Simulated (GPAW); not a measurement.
## Optical response of AgBr

Wanted: where AgBr starts to absorb, how strongly, and its refractive index. The cell comes from an older database entry, whose edges can differ from later determinations, mostly by under a per cent.

Method: DFT, PBE, plane-wave PAW (GPAW data sets), scalar-relativistic, RPA, optical limit, in GPAW 26.7.0.

The database entry behind the starting cell differs from later determinations by our own check (about 0.6 % short of the room-temperature cell), so it need not match the best structure at ambient conditions.

## Step 1: Set-up

The structure is cubic, space group Fm-3m (No. 225). The conventional cell has a = 5.740 Å, b = 5.740 Å, c = 5.740 Å, α = 90.00°, β = 90.00°, γ = 90.00°. Nearest to Ag lie 6 Br at 2.87 Å. Br has 6 Ag at 2.87 Å nearest. Farther neighbours and most contacts between anions are not listed.

## Step 2: Ground state

The self-consistent density comes first; it also tells whether there is a gap, which decides the occupations and the need for a Drude term.

This step: DFT, PBE, plane-wave PAW (GPAW data sets), scalar-relativistic, ground state (GPAW 26.7.0).

gs.py reads:

```python
from ase import Atoms
from ase.dft.bandgap import bandgap
from gpaw import GPAW, PW, FermiDirac

atoms = Atoms(['Ag', 'Br'],
              cell=[[0.000000000000, 2.870150000000, 2.870150000000],
                    [2.870150000000, 0.000000000000, 2.870150000000],
                    [2.870150000000, 2.870150000000, 0.000000000000]],
              scaled_positions=[[0.000000000000, 0.000000000000, 0.000000000000],
                                [0.500000000000, 0.500000000000, 0.500000000000]],
              pbc=[True, True, True])
atoms.calc = GPAW(mode=PW(500), xc='PBE', kpts={'size': (7, 7, 7), 'gamma': True},
                  occupations=FermiDirac(0.05), maxiter=150, txt='gs.txt')
print('energy (eV)', atoms.get_potential_energy())
print('Fermi level (eV)', atoms.calc.get_fermi_level())
print('valence electrons', atoms.calc.get_number_of_electrons())
print('gap (eV)', bandgap(atoms.calc, output=None)[0])
print('direct gap (eV)', bandgap(atoms.calc, direct=True, output=None)[0])
atoms.calc.write('gs.gpw')
```

Command:

```console
> OMP_NUM_THREADS=1 python gs.py
```

Numbers of over 12 decimals in the logs are rounded to 6 here.

Output:

```text
__  _  _
 | _ |_)|_||  |
 |__||  | ||/\| - 26.7.0

Versions:
  Python: 3.12.14
  ASE:    3.29.0
  Numpy:  2.5.5
  Scipy:  1.18.1
  Libxc:  7.0.0

Input parameters:
  mode=PW(ecut=500.0),
  kpts=MonkhorstPack(size=(7, 7, 7), gamma=True),
  maxiter=150,
  occupations=Occupations(name='fermi-dirac', width=0.05, fixmagmom=False),
  xc=XC(name='PBE')

Diagonalizing LCAO Hamiltonian
Converting LCAO to pw mode

                Br

       Ag

Atoms  # Å, Bohr magnetons
|   | symbol |        x |        y |        z |    initial magnetic moments |
| 0 |     Ag | 0.000000 | 0.000000 | 0.000000 | ( 0.0000,  0.0000,  0.0000) |
| 1 |     Br | 2.870150 | 2.870150 | 2.870150 | ( 0.0000,  0.0000,  0.0000) |

Unit cell  # Å
| periodic |        x |        y |        z |  lengths |    angles |
|      yes | 0.000000 | 2.870150 | 2.870150 | 4.059005 | 60.000000 |
|      yes | 2.870150 | 0.000000 | 2.870150 | 4.059005 | 60.000000 |
|      yes | 2.870150 | 2.870150 | 0.000000 | 4.059005 | 60.000000 |

Number of symmetries: 48
Symmetry operations  # r_c * U_cc + t_c -> r_c
|    | kind |            matrix            |
|  0 |  σ   |  1, 0, 0,  1, 0,-1,  1,-1, 0 |
|  1 |  C2  |  1, 0, 0,  1,-1, 0,  1, 0,-1 |
|  2 |  E   |  1, 0, 0,  0, 1, 0,  0, 0, 1 |
|  3 |  σ   |  1, 0, 0,  0, 0, 1,  0, 1, 0 |
|  4 |  C4  |  1, 0,-1,  1, 0, 0,  1,-1, 0 |
|  5 |  S6  |  1, 0,-1,  1,-1, 0,  1, 0, 0 |
|  6 |  σ   |  1, 0,-1,  0, 1,-1,  0, 0,-1 |
|  7 |  C3  |  1, 0,-1,  0, 0,-1,  0, 1,-1 |
|  8 |  S6  |  1,-1, 0,  1, 0, 0,  1, 0,-1 |
|  9 |  C4  |  1,-1, 0,  1, 0,-1,  1, 0, 0 |
| 10 |  C3  |  1,-1, 0,  0,-1, 1,  0,-1, 0 |
| 11 |  σ   |  1,-1, 0,  0,-1, 0,  0,-1, 1 |
| 12 |  σ   |  0, 1, 0,  1, 0, 0,  0, 0, 1 |
| 13 |  C4  |  0, 1, 0,  0, 1,-1, -1, 1, 0 |
| 14 |  C3  |  0, 1, 0,  0, 0, 1,  1, 0, 0 |
| 15 |  S6  |  0, 1, 0, -1, 1, 0,  0, 1,-1 |
| 16 |  C2  |  0, 1,-1,  1, 0,-1,  0, 0,-1 |
| 17 |  σ   |  0, 1,-1,  0, 1, 0, -1, 1, 0 |
| 18 |  S4  |  0, 1,-1,  0, 0,-1,  1, 0,-1 |
| 19 |  C4  |  0, 1,-1, -1, 1, 0,  0, 1, 0 |
| 20 |  C3  |  0, 0, 1,  1, 0, 0,  0, 1, 0 |
| 21 |  σ   |  0, 0, 1,  0, 1, 0,  1, 0, 0 |
| 22 |  S6  |  0, 0, 1,  0,-1, 1, -1, 0, 1 |
| 23 |  C4  |  0, 0, 1, -1, 0, 1,  0,-1, 1 |
| 24 |  S4  |  0, 0,-1,  1, 0,-1,  0, 1,-1 |
| 25 |  C3  |  0, 0,-1,  0, 1,-1,  1, 0,-1 |
| 26 |  C2  |  0, 0,-1,  0,-1, 0, -1, 0, 0 |
| 27 |  S6  |  0, 0,-1, -1, 0, 0,  0,-1, 0 |
| 28 |  S4  |  0,-1, 1,  1,-1, 0,  0,-1, 0 |
| 29 |  C4  |  0,-1, 1,  0, 0, 1, -1, 0, 1 |
| 30 |  C2  |  0,-1, 1,  0,-1, 0,  1,-1, 0 |
| 31 |  σ   |  0,-1, 1, -1, 0, 1,  0, 0, 1 |
| 32 |  C3  |  0,-1, 0,  1,-1, 0,  0,-1, 1 |
| 33 |  S6  |  0,-1, 0,  0, 0,-1, -1, 0, 0 |
| 34 |  S4  |  0,-1, 0,  0,-1, 1,  1,-1, 0 |
| 35 |  C2  |  0,-1, 0, -1, 0, 0,  0, 0,-1 |
| 36 |  C2  | -1, 1, 0,  0, 1, 0,  0, 1,-1 |
| 37 |  S6  | -1, 1, 0,  0, 1,-1,  0, 1, 0 |
| 38 |  S4  | -1, 1, 0, -1, 0, 1, -1, 0, 0 |
| 39 |  C3  | -1, 1, 0, -1, 0, 0, -1, 0, 1 |
| 40 |  S6  | -1, 0, 1,  0, 0, 1,  0,-1, 1 |
| 41 |  C2  | -1, 0, 1,  0,-1, 1,  0, 0, 1 |
| 42 |  C3  | -1, 0, 1, -1, 1, 0, -1, 0, 0 |
| 43 |  S4  | -1, 0, 1, -1, 0, 0, -1, 1, 0 |
| 44 |  C2  | -1, 0, 0,  0, 0,-1,  0,-1, 0 |
| 45 |  i   | -1, 0, 0,  0,-1, 0,  0, 0,-1 |
| 46 |  σ   | -1, 0, 0, -1, 1, 0, -1, 0, 1 |
| 47 |  C2  | -1, 0, 0, -1, 0, 1, -1, 1, 0 |

BZ-sampling:
  Number of BZ points: 343
  Number of IBZ points: 20

  Monkhorst-Pack size: [7, 7, 7]
  Monkhorst-Pack shift: [0, 0, 0]

K-points  # in reciprocal-cell coordinates
|     |                                coordinates |     weight |
|   0 | (  0.00000000,   0.00000000,   0.00000000) | 0.00291545 |
|   1 | (  0.14285714,   0.14285714,   0.00000000) | 0.01749271 |
|   2 | (  0.14285714,   0.14285714,   0.14285714) | 0.02332362 |
|   3 | (  0.28571429,   0.14285714,   0.14285714) | 0.03498542 |
|   4 | (  0.28571429,   0.28571429,   0.00000000) | 0.01749271 |
|   5 | (  0.28571429,   0.28571429,   0.14285714) | 0.06997085 |
|   6 | (  0.28571429,   0.28571429,   0.28571429) | 0.02332362 |
|   7 | (  0.42857143,  -0.28571429,  -0.28571429) | 0.03498542 |
|   8 | (  0.42857143,   0.28571429,  -0.42857143) | 0.13994169 |
|   9 | (  0.42857143,   0.28571429,  -0.28571429) | 0.06997085 |
| ... |                                            |            |
|  19 | (  0.42857143,   0.42857143,   0.42857143) | 0.02332362 |

Plane wave coefficients: 1243
Cutoff: 500.0 eV

Spin-components: 1 (collinear spins)
Bands:           16
Projectors:      11
Spin-degeneracy: 2
Datatype:        complex128

Parallelization:
  kpt:    1
  domain: 1
  band:   1

Density:
  Valence electrons: 24.0
  Components: 1
  Grid points: [21 21 21]
  Charge: 0.0  # |e|

Potential:
  Grid points: [21 21 21]

species:
  Ag:
    name:    Silver
    id:
    Z:       47.0
    valence: 17
    core:    30
    charge:  0.0  # [|e|]
    compensation charges:
      type: gauss
      rc: 0.40  # [Å]
      lmax: 2
    cutoffs:
      filter: 2.35  # [Å]
      core: 2.19  # [Å]
    projectors
    | kind |    occ | energy [eV] | rcut [Å] |
    |   5s |  1.000 |      -4.401 |    1.286 |
    |   4p |  6.000 |     -58.577 |    1.328 |
    |   5p |  0.000 |      -0.738 |    1.328 |
    |   4d | 10.000 |      -7.446 |    1.180 |
    |    s |        |      22.811 |    1.286 |
    |    d |        |      19.766 |    1.180 |

    Using partial waves for Ag as LCAO basis

  Br:
    name:    Bromine
    id:
    Z:       35.0
    valence: 7
    core:    28
    charge:  0.0  # [|e|]
    compensation charges:
      type: gauss
      rc: 0.35  # [Å]
      lmax: 2
    cutoffs:
      filter: 1.98  # [Å]
      core: 2.38  # [Å]
    projectors
    | kind |    occ | energy [eV] | rcut [Å] |
    |   4s |  2.000 |     -20.121 |    1.111 |
    |   4p |  5.000 |      -7.861 |    1.111 |
    |    s |        |       7.091 |    1.111 |
    |    p |        |      19.351 |    1.111 |
    |    d |        |       0.000 |    1.111 |

    Using partial waves for Br as LCAO basis

Reference energy: -215500.074083  # eV

eigensolver:
  PPCG
  Converge bands: occupied
  niter=2

density mixing:
  MSR1-Mixer
  Pratt-step length: 0.05
  Maximum mixing coefficient: 0.75
  Old densities: 10
  SVD Regularization: 0.005
  Good broyden scale: 1.0
  Trust region scale: 1.0
  Backstep threshold: 4.0
  History deletion threshold: 6.0
  Fourier metric: weight=20.0, sigma=0.015

occupation numbers:
  Fermi-Dirac:
    width: 0.0500  # eV

poisson solver:
  ecut: 4000.0  # eV

xc functional:
  name: PBE with 2 nearest neighbor stencil

convergence criteria:
- Maximum [total energy] change in last 3 cyles: 0.0005 eV / valence electron
- Maximum integral of absolute [dens]ity change: 0.0001 electrons / valence electron
- Maximum integral of absolute [eigenst]ate change: 4e-08 eV^2 / valence electron
maximum number of iterations: 150

SCF iterations
|iter     |      energy | eigst |  dens |
|iter:   1||   -5.181155 | -0.76 |       |
|iter:   2||   -5.158243 | -2.85 | -1.61 |
|iter:   3||   -5.080914 | -2.04 | -1.65 |
|iter:   4||   -5.080633 | -3.81 | -2.10 |
|iter:   5||   -5.080668c| -4.14 | -2.52 |
|iter:   6||   -5.080708c| -5.66 | -3.14 |
|iter:   7||   -5.080713c| -6.79 | -3.74 |
|iter:   8||   -5.080713c| -7.57c| -4.90c|

Converged in 8 steps
SCF loop duration: 6.585 s (0.823 s/step)
Energy contributions relative to reference atoms: (reference = -215500.074083)

Energy contributions:
  Kinetic:          12.365280
  Coulomb:         -11.739947
  Zero:              0.020745
  External:          0.000000
  Xc:               -5.726781
  Entropy:          -0.000020
  Spinorbit:         0.000000
  ----------------------------
  Free energy:      -5.080723
  Extrapolated:     -5.080713

dipole moment: (-17.528112, -17.528112, -17.528112)  # |e|*Ang

Fermi level: 4.553
Eigenvalues  # (at kpt = [0.000, 0.000, 0.000])
| band index |      eig [eV] | occ [0-2] |
|          0 |       -49.475 |     2.000 |
|        ... |               |           |
|          4 |         1.373 |     2.000 |
|          5 |         1.373 |     2.000 |
|          6 |         1.373 |     2.000 |
|          7 |         1.375 |     2.000 |
|          8 |         1.375 |     2.000 |
|          9 |         2.213 |     2.000 |
|         10 |         2.213 |     2.000 |
|         11 |         2.213 |     2.000 |
|         12 |         4.828 |     0.008 |
|         13 |        14.096 |     0.000 |
|         14 |        14.096 |     0.000 |
|         15 |        14.096 |     0.000 |

Gap: 0.729 eV
Transition (v -> c):
  (s=0, k=19, n=11, [0.43, 0.43, 0.43]) -> (s=0, k=0, n=12, [0.00, 0.00, 0.00])
Direct/indirect transitions are different
Direct gap: 2.615 eV
Transition at: (s=0, k=0, n=11, [0.00, 0.00, 0.00])

--- standard output ---
energy (eV) -5.080713
Fermi level (eV) 4.552958
valence electrons 24.0
gap (eV) 0.729254
direct gap (eV) 2.615016
```

Wall time 8.4 s (1 thread of Arm Neoverse V1, shared host); peak memory 0.14 GiB.

This step gave:

```
energy                 : -5.081 eV
Fermi energy           : 4.553 eV
gap on the k-mesh      : 0.7293 eV
direct gap on the mesh : 2.615 eV
electrons              : 24
```

There is a gap, 0.73 eV on this mesh (points off the mesh can give less), so no carriers' term is needed.

## Step 3: Bands for the response

At the fixed density, many empty bands are solved on the mesh of the response, since the spectrum sums over them.

This step: DFT, PBE, plane-wave PAW (GPAW data sets), scalar-relativistic, bands at fixed density (GPAW 26.7.0).

nscf.py reads:

```python
from ase.dft.bandgap import bandgap
from gpaw import GPAW, FermiDirac

calc = GPAW('gs.gpw').fixed_density(kpts={'size': (10, 10, 10), 'gamma': True}, nbands=54, convergence={'bands': 48},
                                    occupations=FermiDirac(0.001), txt='nscf.txt')
print('gap (eV)', bandgap(calc, output=None)[0])
print('direct gap (eV)', bandgap(calc, direct=True, output=None)[0])
print('top band over the Fermi level (eV)', min(calc.get_eigenvalues(kpt=k)[47] for k in range(len(calc.get_ibz_k_points()))) - calc.get_fermi_level())
calc.write('full.gpw', mode='all')
```

Command:

```console
> OMP_NUM_THREADS=1 python nscf.py
```

Output:

```text
Diagonalizing LCAO Hamiltonian
Converting LCAO to pw mode
convergence criteria:
- Maximum integral of absolute [eigenst]ate change: 4e-08 eV^2 / valence electron
maximum number of iterations: 150

SCF iterations
|iter     |      energy | eigst |  dens |
|iter:   1||             | +3.69 |       |
|iter:   2||             | +2.37 |       |
|iter:   3||             | +1.22 |       |
|iter:   4||             | -0.23 |       |
|iter:   5||             | -1.33 |       |
|iter:   6||             | -2.51 |       |
|iter:   7||             | -3.37 |       |
|iter:   8||             | -4.53 |       |
|iter:   9||             | -5.34 |       |
|iter:  10||             | -6.48 |       |
|iter:  11||             | -7.14 |       |
|iter:  12||             | -7.58c|       |
SCF steps: 12
  __  _  _
 | _ |_)|_||  |
 |__||  | ||/\| - 26.7.0

Versions:
  Python: 3.12.14
  ASE:    3.29.0
  Numpy:  2.5.5
  Scipy:  1.18.1
  Libxc:  7.0.0

Input parameters:
  mode=PW(ecut=500.0),
  convergence={'bands': 48},
  gpts=array([21, 21, 21]),
  kpts=MonkhorstPack(size=(10, 10, 10), gamma=True),
  maxiter=150,
  nbands=54,
  occupations=Occupations(name='fermi-dirac', width=0.001, fixmagmom=False),
  parallel={},
  xc=XC(name='PBE')

--- standard output ---
gap (eV) 0.655294
direct gap (eV) 2.615016
top band over the Fermi level (eV) 41.518521
```

Wall time 74 s (1 thread); peak memory 0.2 GiB.

Read-outs, printed or worked out from the files:

* gap on the k-mesh: 0.6553 eV

## Step 4: Dielectric function, RPA

Transitions between filled and empty bands, summed over the zone, give the optical response, so mesh, band count and broadening shape it.

The induced potential is part of this response.

This step: DFT, PBE, plane-wave PAW (GPAW data sets), scalar-relativistic, RPA, optical limit (GPAW 26.7.0).

df.py reads:

```python
from gpaw.response.df import DielectricFunction

df = DielectricFunction('full.gpw', frequencies={'type': 'nonlinear', 'domega0': 0.03, 'omega2': 8},
                        ecut=50,
                        eta=0.15,
                        nbands=48,
                        txt='df.txt')
for direction in ['x']:
    df.get_dielectric_function(xc='RPA', direction=direction, filename=f'df_{direction}.csv')
```

Command:

```console
> OMP_NUM_THREADS=1 python df.py
```

Output:

```text
Using integrator: PointIntegrator
NonLinearFrequencyDescriptor(from 0.000 to 100.485 eV, 541 points)
Nonperiodic BCs:  [False False False]
Using integrator: PointIntegrator
NonLinearFrequencyDescriptor(from 0.000 to 100.485 eV, 541 points)
Nonperiodic BCs:  [False False False]

Calculating chi0 body with:
    Ground state adapter containing:
    Number of spins: 1
    Number of kpoints: 1000
    Number of irreducible kpoints: 47
    Number of completely occupied states: 12
    Number of partially occupied states: 12

    Linear response parametrization:
    q_c: [0.0, 0.0, 0.0]
    Number of frequency points: 541
    Planewave cutoff: 50.0
    Number of bands: 48
    Number of planewaves: 27
    Broadening (eta): 0.15

Integrating chi0 body.

Symmetries of q_c:
    Direct symmetries (Uq -> q): 48
    Indirect symmetries (TUq -> q): 0
In total 48 allowed symmetries.

47 groups of equivalent kpoints. 95.3% reduction.

Integral kind: spectral function

Calculating chi0 optical extensions with:
    Ground state adapter containing:
    Number of spins: 1
    Number of kpoints: 1000
    Number of irreducible kpoints: 47
    Number of completely occupied states: 12
    Number of partially occupied states: 12

    Linear response parametrization:
    Number of frequency points: 541
    Planewave cutoff: 50.0
    Number of bands: 48
    Number of planewaves: 27
    Broadening (eta): 0.15
Integrating chi0 head and wings.

Symmetries of q_c:
    Direct symmetries (Uq -> q): 48
    Indirect symmetries (TUq -> q): 0
In total 48 allowed symmetries.

47 groups of equivalent kpoints. 95.3% reduction.

Integral kind: spectral function wings
```

The job ended after 14 s (1 thread; peak memory 0.24 GiB).

Read-outs, printed or worked out from the files:

```
electronic dielectric constant ε∞, mean over x, y and z (by symmetry where fewer were run) : 5.780
main peak of Im epsilon, first axis                                                        : 4.400 eV
```

Some rows of df_x.csv (energy; Re and Im without local fields; Re and Im with them):

```text
0.000000, 6.194236, -0.000000, 5.780167, -0.000000
0.429336, 6.232077, 0.026892, 5.816403, 0.025764
0.878195, 6.358486, 0.059303, 5.937614, 0.056935
1.347938, 6.609805, 0.105659, 6.179350, 0.101873
1.840057, 7.072735, 0.190569, 6.627261, 0.185223
2.356191, 8.026115, 0.472281, 7.560219, 0.467169
2.898142, 8.769322, 2.304122, 8.255267, 2.333380
3.467895, 9.801508, 4.059031, 9.151855, 4.091874
4.067647, 8.846404, 8.554543, 7.953812, 8.237825
4.699832, 3.011874, 9.898552, 2.569520, 9.356102
5.367152, 1.022294, 4.996080, 0.512455, 4.741435
6.072622, 1.883280, 4.352530, 1.242118, 3.857966
6.819608, 1.865289, 3.377193, 1.266951, 2.903822
7.611886, 1.713637, 4.843993, 1.340292, 4.050609
8.453705, 0.467147, 4.271916, 0.266815, 3.394116
9.349861, 0.595021, 3.764472, 0.693761, 2.729670
10.305790, -0.304565, 3.532032, 0.162439, 2.792958
11.327680, -0.840083, 2.640768, -0.169853, 2.174823
12.422601, -1.072002, 1.583486, -0.467077, 1.758158
13.598673, -0.162937, 1.076772, -0.038300, 1.045311
```

Values under the direct gap are tails of Lorentzian lines. The Im ε, E ∥ x by photon energy; read off at these points:

```tsv
photon energy (eV)	Im ε, E ∥ x
0.00	0
0.50	0.0303
1.00	0.0669
1.50	0.122
2.00	0.232
2.50	0.748
3.00	2.36
3.50	4.28
4.00	7.91
4.38	10.6
4.50	9.87
5.00	6.80
5.50	4.65
6.00	3.84
6.50	3.47
7.00	3.01
7.50	3.96
7.91	4.11
8.00	3.86
8.50	3.32
9.00	2.80
9.50	2.89
10.00	2.75
10.50	2.79
11.00	2.17
11.50	2.11
12.00	1.95
12.50	1.67
13.00	1.30
13.50	0.983
```

Table of Re ε, E ∥ x by photon energy:

```tsv
photon energy (eV)	Re ε, E ∥ x
0.0	5.78
0.5	5.83
1.0	5.99
1.5	6.29
2.0	6.84
2.5	7.97
3.0	8.11
3.5	9.07
4.0	8.82
4.5	3.45
5.0	-0.463
5.5	1.02
6.0	1.01
6.5	0.315
7.0	1.52
7.5	1.70
8.0	0.510
8.5	0.265
9.0	0.277
9.5	0.586
10.0	0.213
10.5	-0.177
11.0	0.0316
11.5	-0.212
12.0	-0.0902
12.5	-0.494
13.0	-0.374
13.5	-0.0769
```

Values under the direct gap are tails of Lorentzian lines. Im ε, E ∥ x against photon energy; read off at these points:

```tsv
photon energy (eV)	without local fields	with local fields
0.00	0	0
0.50	0.0316	0.0303
1.00	0.0696	0.0669
1.50	0.126	0.122
2.00	0.238	0.232
2.50	0.750	0.748
3.00	2.33	2.36
3.50	4.24	4.28
4.00	8.17	7.91
4.38	11.3	10.6
4.50	10.4	9.87
5.00	7.04	6.80
5.50	4.95	4.65
6.00	4.27	3.84
6.50	3.88	3.47
7.00	3.62	3.01
7.50	4.80	3.96
7.85	4.99	4.10
8.00	4.69	3.86
8.50	4.23	3.32
9.00	3.67	2.80
9.50	3.84	2.89
10.00	3.58	2.75
10.50	3.41	2.79
11.00	2.92	2.17
11.50	2.49	2.11
12.00	2.22	1.95
12.50	1.46	1.67
13.00	1.12	1.30
13.50	0.995	0.983
```

Values under the direct gap are tails of Lorentzian lines. Table of loss function −Im 1/ε at q → 0, E ∥ x by energy loss; read off at these points:

energy loss (eV), loss function −Im 1/ε at q → 0, E ∥ x and a bar:
```
     0.00       0.00 
     0.50       0.00 
     1.00       0.00 
     1.50       0.00 
     2.00       0.00 
     2.50       0.01 
     3.00       0.03 #
     3.50       0.04 #
     4.00       0.06 ##
     4.50       0.09 ###
     5.00       0.15 ####
     5.50       0.21 ######
     6.00       0.24 #######
     6.50       0.29 ########
     6.66       0.32 #########
     7.00       0.26 ########
     7.50       0.21 ######
     8.00       0.25 ########
     8.50       0.30 #########
     9.00       0.35 ##########
     9.50       0.33 ##########
    10.00       0.36 ###########
    10.50       0.36 ###########
    11.00       0.46 ##############
    11.50       0.47 ##############
    12.00       0.51 ###############
    12.50       0.55 ################
    13.00       0.71 #####################
    13.50       1.01 ##############################
```

Table of refractive index n and extinction k by photon energy:

```tsv
photon energy (eV)	n	k
0.0	2.40	0
0.5	2.41	0.00627
1.0	2.45	0.0137
1.5	2.51	0.0243
2.0	2.62	0.0444
2.5	2.83	0.132
3.0	2.88	0.409
3.5	3.09	0.693
4.0	3.22	1.23
4.5	2.64	1.87
5.0	1.78	1.91
5.5	1.70	1.37
6.0	1.58	1.22
6.5	1.38	1.26
7.0	1.56	0.964
7.5	1.73	1.14
8.0	1.48	1.30
8.5	1.34	1.24
9.0	1.24	1.13
9.5	1.33	1.09
10.0	1.22	1.13
10.5	1.14	1.22
11.0	1.05	1.03
11.5	0.976	1.08
12.0	0.964	1.01
12.5	0.789	1.06
13.0	0.701	0.930
13.5	0.674	0.729
```

From ε follow the optical constants at some laser and lamp lines:

```tsv
wavelength (nm)	n	k	R (%)	1/α
1550	2.43	0.010	17.4	12 µm
633	2.60	0.042	19.8	1.2 µm
532	2.74	0.080	21.7	530 nm
405	2.88	0.403	24.2	80 nm
365	3.10	0.587	27.7	49 nm
308	3.18	1.280	33.4	19 nm
193	1.46	1.350	25.8	11 nm
```

Below the direct gap, k and the depth come from the tails of the Lorentzian lines, not from transitions.

Rows near the edge hang on the gap, which this functional as a rule makes too small, and phonon-assisted absorption is left out.

## Step 5: Outcome

```json
{
  "electronic dielectric constant ε∞, mean over x, y and z (by symmetry where fewer were run) (RPA)": "5.78",
  "main peak of Im epsilon, first axis": "4.40 eV"
}
```

**Reading.** At this level (PBE, RPA) AgBr has ε∞ = 5.78 and n = 2.43 at 1550 nm, and Im ε peaks at 4.4 eV. On the mesh the gap is 0.66 eV and the least direct gap 2.62 eV, so on this mesh the band edges lie at different points. Local fields change the static value along x from 6.19 to 5.78 (-7 %). Distinct maxima of Im ε, read by a parabola through the highest points, lie at 4.40 eV (11), 6.29 eV (4.4) and 7.88 eV (4.1). Excitons and phonon-assisted transitions are missing; PBE gaps are as a rule too small, which pulls the onset down and ε∞ up. The sum runs over mesh points, so small or evenly spaced maxima can still be ripples of the mesh. In this version of GPAW the matrix elements of the optical limit are incomplete, which can lower ε − 1 by up to a tenth where first-row anions or d states rule, and shift it by more in d metals.

[Machine, clock and banner lines and Python warnings are left out of the logs.]

[Logs are printed without paths, hosts, clocks, repeated set-up lines and the standing remarks that a program may print on its own settings, such as how far it seeks lower states.]

[Hosts, paths, dates, database ids (printed as entryN), source tags and the programs' standing remarks are cut or masked in the printed files.]
